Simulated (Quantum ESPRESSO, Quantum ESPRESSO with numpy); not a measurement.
# AgI: band edges against volume, part 3 of 3

How do the gap and the masses of AgI follow its volume? The cell was relaxed beforehand at this level; its volume lies 6.7 % under that of the starting entry.

Quantum ESPRESSO 7.5; DFT LDA, scalar-relativistic, plane waves, GBRV ultrasoft pseudopotentials.

So far, gap (eV): step 4 (band edges, V/V0 = 1) 1.05; step 10 (cell volume -4.0 %) 1.06; step 12 (cell volume +4.0 %) 1.05; step 14 (cell volume -6.0 %) 1.06; step 16 (cell volume +6.0 %) 1.05.

The database entry behind the starting cell differs from later determinations by our own check (about 0.3 % short), so it need not match the best structure at ambient conditions.

### Step 18. Band edges, V/V0 = 0.91

bands.in reads:

```
&control
  verbosity = 'high'
   calculation = 'bands'
   prefix = 'x'
   outdir = './tmp'
   pseudo_dir = './pseudo'
/
&system
  nbnd = 21
   ibrav = 0
   nat = 2
   ntyp = 2
   ecutwfc = 40.0
   ecutrho = 240.0
   occupations = 'smearing'
   smearing = 'gaussian'
   degauss = 0.001
/
&electrons
  diago_full_acc = .true.
  diago_thr_init = 1.0d-9
   conv_thr = 1.0d-10
   mixing_beta = 0.7
   electron_maxstep = 100
/
ATOMIC_SPECIES
 Ag    107.8682  Ag.upf
 I     126.9045  I.upf
CELL_PARAMETERS angstrom
     0.000000000    3.064292529    3.064292529
     3.064292529    0.000000000    3.064292529
     3.064292529    3.064292529    0.000000000
ATOMIC_POSITIONS crystal
 Ag     0.000000000   0.000000000   0.000000000
 I      0.750000000   0.750000000   0.750000000
K_POINTS crystal
 106
   0.000000000  0.000000000  0.000000000 1
   0.000000000  0.003901578  0.003901578 1
   0.003901578  0.000000000  0.003901578 1
   0.003901578  0.003901578  0.000000000 1
   0.002758833  0.002758833  0.005517665 1
  -0.002758833  0.002758833  0.000000000 1
   0.002758833  0.005517665  0.002758833 1
  -0.002758833  0.000000000  0.002758833 1
      [... 98 more points cut here ...]
```

The run is started by

```
> OMP_NUM_THREADS=1 mpirun -n 4 pw.x -nk 4 -in bands.in > bands.out
```

The program printed:

```text
[banner, memory and clock lines left out]
Program PWSCF v.7.5

     Atomic positions and unit cell read from directory:
     ./tmp/x.save/

     Message from routine setup:
     using ibrav=0 with symmetry is DISCOURAGED, use correct ibrav instead

     G-vector sticks info

     bravais-lattice index     =            0
     lattice parameter (alat)  =       8.1892  a.u.
     unit-cell volume          =     388.3446 (a.u.)^3
     number of atoms/cell      =            2
     number of atomic types    =            2
     number of electrons       =        26.00
[...]
13.2093  16.6814  18.2736  18.2853  18.6961

          k =-0.0000 0.0055 0.0000 (  1647 PWs)   bands (ev):

[...]
13.2093  16.6814  18.2736  18.2853  18.6961

          k = 0.0000-0.0000 0.0055 (  1647 PWs)   bands (ev):

[...]
13.2093  16.6814  18.2736  18.2853  18.6961

     [... levels at further points cut ...]
          k = 0.0119-0.0119-0.0119 (  1663 PWs)   bands (ev):

   -83.3777 -46.9648 -46.9648 -46.9648  -6.1195   2.4429   2.4445   2.4445
     3.8758   3.8758   7.8657   7.8924   7.8924   8.9908  13.2025  13.2133
    13.2133  16.6988  18.2155  18.2155  18.6822

     XML data file, pseudopotentials, collected wavefunctions
```

It took 9.5 s on 4 MPI ranks of Arm Neoverse V2, shared host; peak memory 0.19 GiB; 38 s of CPU time.

Principal masses from central differences at 0.008 and 0.03 1/Å; none where several bands meet, where no mass tensor could be fitted or where the gap at the point is too small for a parabola; 0.04 and 0.08 1/Å away from Γ, extrapolated to zero step, since the plane-wave count jumps with k. Band extrema:

```csv
band,point,k1,k2,k3,valleys in the zone,degeneracy,E - E_VBM (eV),direct gap there (eV),m1 (m_e),m2 (m_e),m3 (m_e),DOS mass of one valley (m_e),conductivity mass (m_e),non-parabolicity (1/eV)
conduction,Γ,0,0,0,1,1,1.068,1.068,0.125,0.125,0.125,0.125,0.125,-
valence,Γ,0,0,0,1,3,0,1.068,-,-,-,-,-,-
```

The gap is 1.068 eV, +17 meV against the first member of the series.

### Step 19. Cell, V/V0 = 0.88

The cell differs from the one that the last finished run ended in (a 4.334 → 4.285 Å, b 4.334 → 4.285 Å, c 4.334 → 4.285 Å).

scf.in reads:

```
&control
   calculation = 'scf'
   prefix = 'x'
   outdir = './tmp'
   pseudo_dir = './pseudo'
   tprnfor = .true.
   tstress = .true.
/
&system
   ibrav = 0
   nat = 2
   ntyp = 2
   ecutwfc = 40.0
   ecutrho = 240.0
   occupations = 'smearing'
   smearing = 'gaussian'
   degauss = 0.001
/
&electrons
   conv_thr = 1.0d-10
   mixing_beta = 0.7
   electron_maxstep = 100
/
ATOMIC_SPECIES
 Ag    107.8682  Ag.upf
 I     126.9045  I.upf
CELL_PARAMETERS angstrom
     0.000000000    3.030242016    3.030242016
     3.030242016    0.000000000    3.030242016
     3.030242016    3.030242016    0.000000000
ATOMIC_POSITIONS crystal
 Ag     0.000000000   0.000000000   0.000000000
 I      0.750000000   0.750000000   0.750000000
K_POINTS automatic
 6 6 6 0 0 0
```

The run is started by

```
> OMP_NUM_THREADS=1 mpirun -n 4 pw.x -nk 4 -in scf.in > scf.out
```

The program printed:

```text
[banner, memory and clock lines left out]
Program PWSCF v.7.5

     Message from routine setup:
     using ibrav=0 with symmetry is DISCOURAGED, use correct ibrav instead

     G-vector sticks info

     bravais-lattice index     =            0
     lattice parameter (alat)  =       8.0983  a.u.
     unit-cell volume          =     375.5420 (a.u.)^3
     number of atoms/cell      =            2
     number of atomic types    =            2
[...]
Total force =     0.000000     Total SCF correction =     0.000000

     Computing stress (Cartesian axis) and pressure

          total   stress  (Ry/bohr**3)                   (kbar)     P=       78.46
   0.00053333   0.00000000   0.00000000           78.46        0.00        0.00
   0.00000000   0.00053333  -0.00000000            0.00       78.46       -0.00
   0.00000000  -0.00000000   0.00053333            0.00       -0.00       78.46

     XML data file, charge density, pseudopotentials, collected wavefunctions
[key lines of the parts left out:]
!    total energy              =    -360.40887651 Ry
the Fermi energy is     9.3171 ev
convergence has been achieved in   9 iterations
```

Elapsed: 3.3 s, on 4 MPI ranks; peak memory 0.19 GiB; 13 s of CPU time.

The pressure is 7.85 GPa.

The run ends at a pressure of 7.85 GPa.

### Step 20. Band edges, V/V0 = 0.88

bands.in reads:

```
&control
  verbosity = 'high'
   calculation = 'bands'
   prefix = 'x'
   outdir = './tmp'
   pseudo_dir = './pseudo'
/
&system
  nbnd = 21
   ibrav = 0
   nat = 2
   ntyp = 2
   ecutwfc = 40.0
   ecutrho = 240.0
   occupations = 'smearing'
   smearing = 'gaussian'
   degauss = 0.001
/
&electrons
  diago_full_acc = .true.
  diago_thr_init = 1.0d-9
   conv_thr = 1.0d-10
   mixing_beta = 0.7
   electron_maxstep = 100
/
ATOMIC_SPECIES
 Ag    107.8682  Ag.upf
 I     126.9045  I.upf
CELL_PARAMETERS angstrom
     0.000000000    3.030242016    3.030242016
     3.030242016    0.000000000    3.030242016
     3.030242016    3.030242016    0.000000000
ATOMIC_POSITIONS crystal
 Ag     0.000000000   0.000000000   0.000000000
 I      0.750000000   0.750000000   0.750000000
K_POINTS crystal
 106
   0.000000000  0.000000000  0.000000000 1
   0.000000000  0.003858224  0.003858224 1
   0.003858224  0.000000000  0.003858224 1
   0.003858224  0.003858224  0.000000000 1
   0.002728176  0.002728176  0.005456353 1
  -0.002728176  0.002728176  0.000000000 1
   0.002728176  0.005456353  0.002728176 1
  -0.002728176  0.000000000  0.002728176 1
      [... 98 more points cut here ...]
```

The run is started by

```
> OMP_NUM_THREADS=1 mpirun -n 4 pw.x -nk 4 -in bands.in > bands.out
```

The program printed:

```text
[banner, memory and clock lines left out]
Program PWSCF v.7.5

     Atomic positions and unit cell read from directory:
     ./tmp/x.save/

     Message from routine setup:
     using ibrav=0 with symmetry is DISCOURAGED, use correct ibrav instead

     G-vector sticks info

     bravais-lattice index     =            0
     lattice parameter (alat)  =       8.0983  a.u.
     unit-cell volume          =     375.5420 (a.u.)^3
     number of atoms/cell      =            2
     number of atomic types    =            2
     number of electrons       =        26.00
[...]
13.7007  17.2605  18.8847  18.8993  19.2281

          k =-0.0000 0.0055 0.0000 (  1639 PWs)   bands (ev):

[...]
13.7007  17.2605  18.8847  18.8993  19.2281

          k = 0.0000-0.0000 0.0055 (  1639 PWs)   bands (ev):

[...]
13.7007  17.2605  18.8847  18.8993  19.2281

     [... levels at further points cut ...]
          k = 0.0118-0.0118-0.0118 (  1639 PWs)   bands (ev):

   -83.0059 -46.5961 -46.5961 -46.5961  -5.8008   2.7416   2.7432   2.7432
     4.2292   4.2292   8.4298   8.4571   8.4571   9.5647  13.6943  13.7049
    13.7049  17.2777  18.8161  18.8161  19.2151

     XML data file, pseudopotentials, collected wavefunctions
```

It took 9 s on 4 MPI ranks; peak memory 0.19 GiB; 36 s of CPU time.

Principal masses from central differences at 0.008 and 0.03 1/Å; none where several bands meet, where no mass tensor could be fitted or where the gap at the point is too small for a parabola; 0.04 and 0.08 1/Å away from Γ, extrapolated to zero step, since the plane-wave count jumps with k. Band extrema:

```csv
band,point,k1,k2,k3,valleys in the zone,degeneracy,E - E_VBM (eV),direct gap there (eV),m1 (m_e),m2 (m_e),m3 (m_e),DOS mass of one valley (m_e),conductivity mass (m_e),non-parabolicity (1/eV)
conduction,Γ,0,0,0,1,1,1.077,1.077,0.123,0.123,0.123,0.123,0.123,-
valence,Γ,0,0,0,1,3,0,1.077,-,-,-,-,-,-
```

The gap is 1.077 eV, +26 meV against the first member of the series.

### Step 21. The series

This step: DFT LDA, scalar-relativistic, plane waves, GBRV ultrasoft pseudopotentials (Quantum ESPRESSO with numpy post-processing).

Volume imposed; symmetry fixes shape and sites; hole masses are thermal values and scatter by a few per cent. Series, by row:

```csv
V/V0,strain of the first free axis,strain of the second free axis,pressure (GPa),volume (Å³/atom),gap (eV),VBM,CBM,electron conductivity mass (m_e),hole conductivity mass (m_e)
0.88,-,-,7.85,27.82,1.077,Γ,Γ,0.123,0.596
0.91,-,-,5.3,28.77,1.068,Γ,Γ,0.125,0.625
0.94,-,-,3.19,29.72,1.061,Γ,Γ,0.127,0.657
0.96,-,-,1.99,30.35,1.057,Γ,Γ,0.128,0.679
0.98,-,-,0.93,30.99,1.054,Γ,Γ,0.13,0.699
1,-,-,0,31.62,1.051,Γ,Γ,0.131,0.721
1.02,-,-,-0.82,32.25,1.049,Γ,Γ,0.133,0.742
1.04,-,-,-1.55,32.88,1.048,Γ,Γ,0.135,0.763
1.06,-,-,-2.19,33.52,1.047,Γ,Γ,0.137,0.786
```

### Step 22. What came out

```yaml
v_v0_0p88: gap 1.077 eV, electron conductivity mass 0.123 mₑ, pressure 7.8 GPa
v_v0_0p91: gap 1.068 eV, electron conductivity mass 0.125 mₑ, pressure 5.3 GPa
v_v0_0p94: gap 1.061 eV, electron conductivity mass 0.127 mₑ, pressure 3.2 GPa
v_v0_0p96: gap 1.057 eV, electron conductivity mass 0.128 mₑ, pressure 2.0 GPa
v_v0_0p98: gap 1.054 eV, electron conductivity mass 0.13 mₑ, pressure 0.9 GPa
v_v0_1: gap 1.051 eV, electron conductivity mass 0.131 mₑ, pressure 0.0 GPa
v_v0_1p02: gap 1.049 eV, electron conductivity mass 0.133 mₑ, pressure -0.8 GPa
v_v0_1p04: gap 1.048 eV, electron conductivity mass 0.135 mₑ, pressure -1.6 GPa
v_v0_1p06: gap 1.047 eV, electron conductivity mass 0.137 mₑ, pressure -2.2 GPa
```

**Reading.** A parabola through the 5 volumes nearest rest with the conduction minimum at Γ gives dE_g/dlnV = -0.12 eV at V/V0 = 1, and the pressures give a bulk modulus of 44 GPa there, so the gap moves by 3 meV/GPa. The structure type is kept, and no dislocations or phase changes relieve the strain. Masses in the series are curvatures where the edge is a single band and thermal averages where it is degenerate or crowded, so they are not all alike in kind. Semilocal functionals usually give gaps that are too small, and light masses that are too light along with them. Spin–orbit coupling is left out, which can shift and split bands of the heavier elements.

[Launcher and loader lines and one remark on files are left out of these logs.]

[Logs are printed without paths, hosts, clocks, repeated set-up lines and the standing remarks that a program may print on its own settings, such as how far it seeks lower states.]

[Hosts, paths, dates, database ids (printed as entryN), source tags and the programs' standing remarks are cut or masked in the printed files.]
